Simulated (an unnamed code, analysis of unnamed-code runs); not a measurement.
# V_F (site 1) in Ba2ZnF6 (I4/mmm), charge +1, part 2 of 2

How does the lattice of Ba2ZnF6 (I4/mmm) respond to V_F (site 1) at charge +1, and which states lie at the filling edge? The model is a cell of 54 host atoms with 1 F taken out.

unnamed code; plane-wave PAW DFT, PBEsol; relaxation and single points of a defect supercell at fixed charge in a uniform background.

So far: The starting structure; Relaxation, PBEsol.

## 3. Single point

Level of this step: plane-wave PAW DFT, PBEsol; single point of a charged defect supercell on the structure relaxed with PBEsol; PAW set soft_1 (unnamed code).

This run also reports how far each state near the gap is spread.

qp1.point/input.yaml reads:

```yaml
crystal:
  checkpoint: "../qp1.relax_smeared.run"
  host: checkpoint
total_charge: 1
basis:
  ecutwfc: 420
  xc_grid: 2
hamiltonian:
  xc: pbesol
  pseudopotentials: { kind: paw, paw: { folder: soft_1 }, xc_functional: pbe }
kpoints:
  mp_grid: { grid: [1, 1, 1] }
scf:
  occupations: { method: fermi_dirac, width: 0.01 }
  max_iter: 60
output:
  forces: true
  eigenvalues: true
  charged_corrections:
    epsilon: [2.72, 2.72, 2.66]
    static_epsilon: [22.51, 22.51, 20.31]
    defect_position: [0.374047, 0.415912, 0.497908]
  eigenstates: { localisation: true }
  populations: true
  band_densities: [{ bands: [v1, v1] }, { bands: [c1, c1] }]
  write_density: true
  write_potential: true
  volumetric_format: npy
  elf: true
checkpoint:
  read: "../qp1.relax_smeared.run"
  write: "../qp1.point.run"
  compress: false
  write_wavefunctions: false
  write_every: 100000
```

Run with:

```bash
dft run input.yaml --threads 4 --pin off --max-ram 11304MiB --backend cpu --events-out ev --progress --plain --runs-dir out
```

Numbers of over 12 decimals in the logs are rounded to 6 here.

What it wrote:

```text
[...]
crystal.checkpoint: the structure is that of <dir>, a `relax` run, at its step 12: its result, under pbesol at a charge of 1 e; 53 atoms read, 0 with a starting moment; crystal.structure_sha256 for this input is
[...]
Crystal: 53 atoms, lattice volume = 802.430 Å³
Basis set: ecut = 420 eV, 15695 PW (Γ), exchange–correlation on 120×180×120 points (8 copies of the dense FFT grid, shifted against one another)
Bands: 271, of which v1, the nominal top of the filled ones, is band 218 counted from 1 (217 counted from 0)
Symmetry: 1 space group operations
[...]
k-points: 1
[...]
Stability of the state it starts from, as read at its close in the unpolarized treatment: not read negative (Ritz values of 1 − χ₀K, real part plus size of imaginary part, from 1.1 to 1.5, by its mixing steps under no symmetry)
[...]
SCF iter   1: F=—  HF=-118142.416044 eV  |F-HF|=—  |Δ(HF+E_count)|=         —  Δρ=2.32e-6  dr2=2.57e-8  ethr=1.86e-11  ⟨swp⟩=4.0  Hψ=668  notcnv=0
[...]
SCF iter   2: F=-118142.416044 eV  HF=-118142.416044 eV  |F-HF|=2.42e-9  |Δ(HF+E_count)|=   9.30e-9  Δρ=7.70e-7  dr2=4.44e-9  ethr=5.90e-12  ⟨swp⟩=7.0  Hψ=1453  notcnv=0
SCF 1 converged in 2 iterations: F = -118142.416044 eV  dr2 = 4.44e-9
[...]
SCF converged after 2 iterations
Free energy (F): -118142.416044 eV
[...]
Internal energy: -118142.416044 eV  (E = F + TS)
E sigma→0 (E₀):  -118142.416044 eV
Fermi energy:    7.941858 eV
[...]
--- Forces (eV/Å), atoms counted from 1 ---
  atom   1  Ba     0.00278227    -0.00017992     0.00146140
  atom   2  Ba    -0.00182396     0.00036818    -0.00122872
  [... 1 atom left out ...]
  atom   4  F     -0.00095374    -0.00032336    -0.00043939
  [... 5 atoms left out ...]
  atom  10  Ba    -0.00018127     0.00102841    -0.00104769
  atom  11  Ba     0.00301944     0.00053643     0.00129715
  [... 2 atoms left out ...]
  atom  14  F     -0.00125035     0.00033999     0.00039499
  [... 1 atom left out ...]
  atom  16  F     -0.00057272     0.00033413    -0.00114378
  [... 16 atoms left out ...]
  atom  33  F     -0.00145507     0.00004348     0.00021406
  [... 3 atoms left out ...]
  atom  37  Ba     0.00381597    -0.00091797     0.00067437
  [... 2 atoms left out ...]
  atom  40  F     -0.00154436     0.00004924    -0.00052935
  [... 1 atom left out ...]
  atom  42  F     -0.00068721    -0.00020760    -0.00168156
  [... 11 atoms left out ...]
  max |Σ_I F_I| component: 1.93e-5 eV/Å
[...]
F Makov-Payne    = n/a  (the rows are of the electrons' constant alone; dft place-levels tells what screens the charge)
[...]
--- Band table (eV) ---
[...]
--- Löwdin populations: 53 sites ---
  site symbol       q [e]
     0     Ba      8.2121
     1     Ba      8.2176
  [... 1 atom left out ...]
     3      F      7.7412
  [... 5 atoms left out ...]
     9     Ba      8.2123
    10     Ba      8.2095
  [... 2 atoms left out ...]
    13      F      7.7382
  [... 1 atom left out ...]
    15      F      7.7728
  [... 16 atoms left out ...]
    32      F      7.7748
  [... 3 atoms left out ...]
    36     Ba      8.2122
  [... 2 atoms left out ...]
    39      F      7.7380
  [... 1 atom left out ...]
    41      F      7.7746
  [... 11 atoms left out ...]
  spilling = 0.007732 (of n_electrons = 436.000000)
--- Band densities, each state counted as filled ---
  window                                       electrons  max residual (eV)  cut levels
  bands: [v1, v1]                               2.000000             1.1e-9           0
  bands: [c1, c1]                               2.000000             4.6e-5           0
```

Run time: 5.8 s. Hardware: 4 threads of Arm Neoverse V1, shared host; peak memory 0.99 GiB; 20 s of CPU time.

States next to the filling edge at the first k-point, on the run's own zero (eigenstates.tsv). The participation number counts the atoms that a state is spread over, of 53; bands count from 0.

| spin | band | energy (eV) | occupation | participation | largest share on | share |
| --- | --- | --- | --- | --- | --- | --- |
| both | 212 | 5.043 | 2.00 | 12.7 | F41 | 0.12 |
| both | 213 | 5.236 | 2.00 | 15.5 | Zn3 | 0.11 |
| both | 214 | 5.259 | 2.00 | 15.2 | Zn47 | 0.15 |
| both | 215 | 5.364 | 2.00 | 8.6 | Zn12 | 0.19 |
| both | 216 | 5.451 | 2.00 | 8.1 | Zn29 | 0.19 |
| both | 217 | 5.569 | 2.00 | 7.9 | Zn47 | 0.20 |
| both | 218 | 10.315 | 0.00 | 38.2 | Zn12 | 0.05 |
| both | 219 | 11.640 | 0.00 | 27.6 | Ba37 | 0.08 |
| both | 220 | 11.774 | 0.00 | 27.0 | Zn3 | 0.08 |
| both | 221 | 11.979 | 0.00 | 30.1 | Ba11 | 0.08 |
| both | 222 | 12.405 | 0.00 | 35.0 | Zn12 | 0.06 |

Under PBEsol at the zone centre alone, the highest filled state is spread over 8 of 53 atoms, and the lowest empty one, 4.75 eV above it, is spread over 38 of 53 atoms.

Valence electrons by atom (Löwdin), nearest atoms first, with the excess over far atoms of the same element, which can also hold differences between inequivalent host sites (the log counts sites from 0):

| atom | distance from the centre (Å) | electrons | excess |
| --- | --- | --- | --- |
| F14 | 2.51 | 7.738 | -0.006 |
| F4 | 2.53 | 7.741 | -0.003 |
| F40 | 2.59 | 7.738 | -0.007 |
| Ba11 | 2.68 | 8.210 | -0.008 |
| Ba37 | 2.73 | 8.212 | -0.005 |
| Ba1 | 2.77 | 8.212 | -0.005 |
| F33 | 2.77 | 7.775 | 0.030 |
| F42 | 2.78 | 7.775 | 0.030 |

Smooth density of the highest filled band in the bc plane at fractional x = 0.374, through the centre, with atoms of Ba and F within 0.45 Å of it.

Values in units of 1e-2 Å⁻³, 12 rows by 16 columns, each cell a mean:
```
0.0 0.0 0.0 0.0 0.0 0.0 0.0 0.0 0.0 0.0 0.0 0.1 0.4 0.2 0.0 0.0
0.0 0.0 0.0 0.0 0.0 0.0 0.0 0.0 0.0 0.0 0.0 0.0 0.1 0.0 0.0 0.0
0.0 0.0 0.0 0.0 0.0 0.0 0.0 0.0 0.0 0.0 0.0 0.0 0.0 0.0 0.0 0.0
0.0 0.0 0.0 0.0 0.0 0.0 0.0 0.0 0.0 0.0 0.0 0.0 0.0 0.0 0.0 0.0
0.0 0.0 0.0 0.0 0.0 0.0 0.0 0.0 0.0 0.0 0.0 0.0 0.0 0.0 0.0 0.0
0.0 0.1 0.0 0.0 0.0 0.0 0.0 0.0 0.0 0.0 0.0 0.6 0.9 0.0 0.0 0.0
0.1 0.1 0.0 0.0 0.0 0.0 0.0 0.0 0.0 0.0 0.0 0.2 0.6 0.1 0.1 0.0
0.0 0.0 0.0 0.0 0.0 0.0 0.0 0.0 0.0 0.0 0.0 0.0 0.1 1.3 1.8 0.1
0.0 0.0 0.0 0.0 0.0 0.0 0.0 0.0 0.0 0.0 0.0 0.0 0.1 2.9 2.4 0.0
0.0 0.0 0.0 0.0 0.0 0.0 0.0 0.0 0.0 0.0 0.0 0.0 0.1 1.4 0.8 0.0
0.0 0.0 0.0 0.0 0.0 0.0 0.0 0.0 0.0 0.0 0.0 0.0 0.0 0.1 0.0 0.0
0.0 0.0 0.0 0.0 0.0 0.0 0.0 0.0 0.0 0.0 0.0 0.0 0.1 0.5 0.1 0.0
```
Columns run along b (12.3 Å), rows up along c (8.4 Å). Atoms in or near the plane, at fractional coordinates: Ba at (0.27, 0.71), F at (0.08, 0.49), Ba at (0.95, 0.69), F at (0.75, 0.50).

Smooth density of the lowest empty band in the bc plane at fractional x = 0.374, through the centre, with atoms of Ba and F within 0.45 Å of it.

Values in units of 1e-2 Å⁻³, 12 rows by 16 columns, each cell a mean:
```
0.2 0.5 0.6 0.5 0.3 0.3 0.5 0.7 0.7 0.5 0.3 0.4 0.4 0.6 0.6 0.3
0.2 0.3 0.3 0.3 0.2 0.1 0.2 0.2 0.2 0.2 0.1 0.3 0.3 0.3 0.3 0.2
0.0 0.1 0.2 0.1 0.2 0.2 0.1 0.1 0.0 0.2 0.1 0.1 0.2 0.2 0.1 0.1
0.1 0.1 0.1 0.1 0.2 0.2 0.3 0.4 0.2 0.3 0.2 0.1 0.1 0.1 0.1 0.2
0.0 0.0 0.0 0.0 0.1 0.4 0.7 0.8 0.5 0.1 0.0 0.0 0.0 0.0 0.0 0.0
0.0 0.3 0.0 0.1 0.4 0.8 1.0 0.9 0.7 0.3 0.1 0.1 0.2 0.0 0.1 0.1
0.0 0.1 0.0 0.2 0.4 0.8 1.0 0.9 0.5 0.2 0.1 0.1 0.1 0.1 0.2 0.1
0.1 0.1 0.1 0.1 0.3 0.7 0.9 0.7 0.4 0.2 0.1 0.1 0.1 0.2 0.3 0.1
0.1 0.1 0.1 0.1 0.1 0.3 0.5 0.3 0.1 0.1 0.2 0.1 0.1 0.2 0.1 0.1
0.1 0.2 0.3 0.1 0.1 0.1 0.2 0.1 0.1 0.2 0.3 0.2 0.1 0.2 0.2 0.2
0.0 0.3 1.0 0.7 0.4 0.2 0.3 0.5 0.7 0.7 0.4 0.3 0.4 0.6 0.7 0.3
0.1 0.5 1.1 0.9 0.5 0.3 0.5 1.0 1.0 0.8 0.3 0.3 0.7 0.9 0.9 0.2
```
Columns run along b (12.3 Å), rows up along c (8.4 Å). Atoms in or near the plane, at fractional coordinates: Ba at (0.27, 0.71), F at (0.08, 0.49), Ba at (0.95, 0.69), F at (0.75, 0.50).

Electrostatic potential energy in the bc plane at fractional x = 0.374, through the centre, with atoms of Ba and F within 0.45 Å of it. With pseudopotentials it is smooth inside the atoms' cores, unlike the true potential.

Values in eV, 12 rows by 16 columns, each cell a mean:
```
 12  11   8   9  11  11  11   8   9  11  11  11   9   8  10  11
  9  11  11   9   5   6  10  11  11   8   4   7  11  11   9   7
 -1   9  10  -3 -24 -11   8  11   8 -10 -24  -2  10   9  -1 -15
-10   9   7 -21 -37 -18   8  11   4 -29 -35  -4  10   5 -25 -37
  2   9   8 -11 -21   0  10  10   4 -15 -12   6   8   5 -22 -26
  3 -27   1   7   6   9  10  10   9   7   9 -13 -23   9   3   5
  1 -21   8  12  12  11  10  11  11  12  12 -11  -8  12  11  12
 11  11  12  12  11  11  10  11  12  13  12  11  11  12  11  12
  9  10  11   4  -5  10   9  11  10  12  10   9  10  -6  -4  11
 10  10  11   7   6  10  10  11  11  11  10   9  11   2   7  11
  4  10   8   8  10  11  11  10   9  10  11  11  10   7   9  10
  4  10   4   5  11  12  11   7   5  10  12  12   9   2   8  10
```
Columns run along b (12.3 Å; values clipped at the 3rd and 97th percentile), rows up along c (8.4 Å). Atoms in or near the plane, at fractional coordinates: Ba at (0.27, 0.71), F at (0.08, 0.49), Ba at (0.95, 0.69), F at (0.75, 0.50).

From the caveats of place-levels on the PBEsol run of this state at the zone centre alone, each cut to its opening words:

- charge +1: it parts from the run at its places by a charge that spreads by about 2.6 Å along one vector (1.4 Å or more is wide), by its potential at epsilon [2.72, 2.72, [...]
- charge +1: its only k-point is the zone centre, where a defect's energies can be off by tenths of an eV or more
- charge +1: its displacements don't fall off away from the defect: farther atoms stand 0.05 Å off the host's places

## 4. Results

- charge: +1
- total moment: none, the run has no spin polarisation
- energy gained in the first finished relaxation of this state as set up: 1.23 eV, from the randomly displaced start
- largest displacement from the ideal sites: 0.69 Å
- atoms nearest to the centre: F 2.51, F 2.53, F 2.59, Ba 2.68, Ba 2.73, Ba 2.77, F 2.77, F 2.78, Ba 2.79, F 2.80, F 2.82 Å
- highest filled state at the first k-point: spread over 8 of 53 atoms
- lowest empty state at the first k-point: 4.75 eV above it, spread over 38 of 53 atoms

What this shows: At charge +1 the cell relaxes by 1.23 eV from its start (a figure that depends in part on that start) in its first finished relaxation; after the last one (PBEsol) atoms stand up to 0.69 Å from the ideal sites; at the first k-point the highest filled state is spread over 8 of 53 atoms and the lowest empty one lies 4.75 eV above it. place-levels (PBEsol) holds charge +1 at 0 μB, and puts (+1/0) at 4.57 eV above the valence top, with a gap of 4.88 eV. The energy fell by 1.230 eV from the randomly displaced start; against the sites as typed, F17 ends farthest off, by 0.69 Å, once the mean shift is taken out. Atoms in the farther half of the cell moved by 0.12 Å (median): the host may distort by itself, the coarse k-points may move its atoms, or the cell is too small for the defect's strain, so these moves and energies may not be those of an isolated defect. Against a neutral run at the same places, place-levels reads the difference in charge as wide (2.62 Å where it is widest against the cell, wide from 1.38 Å); the carrier so read can be that of either run. Keep in mind: sampling at the zone centre alone can move energies of charged and open-shell states by tenths of an eV or more in cells of this size; the images are only 8.2 Å apart; PBEsol makes the gap too small and tends to spread out bound carriers; spin–orbit coupling, which can matter with heavy atoms, is left out.

[Logs are printed without paths, hosts, clocks, repeated set-up lines and the standing remarks that a program may print on its own settings, such as how far it seeks lower states.]

[Hosts, paths, dates, database ids (printed as entryN), source tags and the programs' standing remarks are cut or masked in the printed files.]

[A defect's name tells the site on which it was built; relaxed atoms can leave that site.]

[For some hosts the program warned that the k-mesh of the response run may be too coarse for force constants and the static dielectric constant; such warnings are not shown here.]
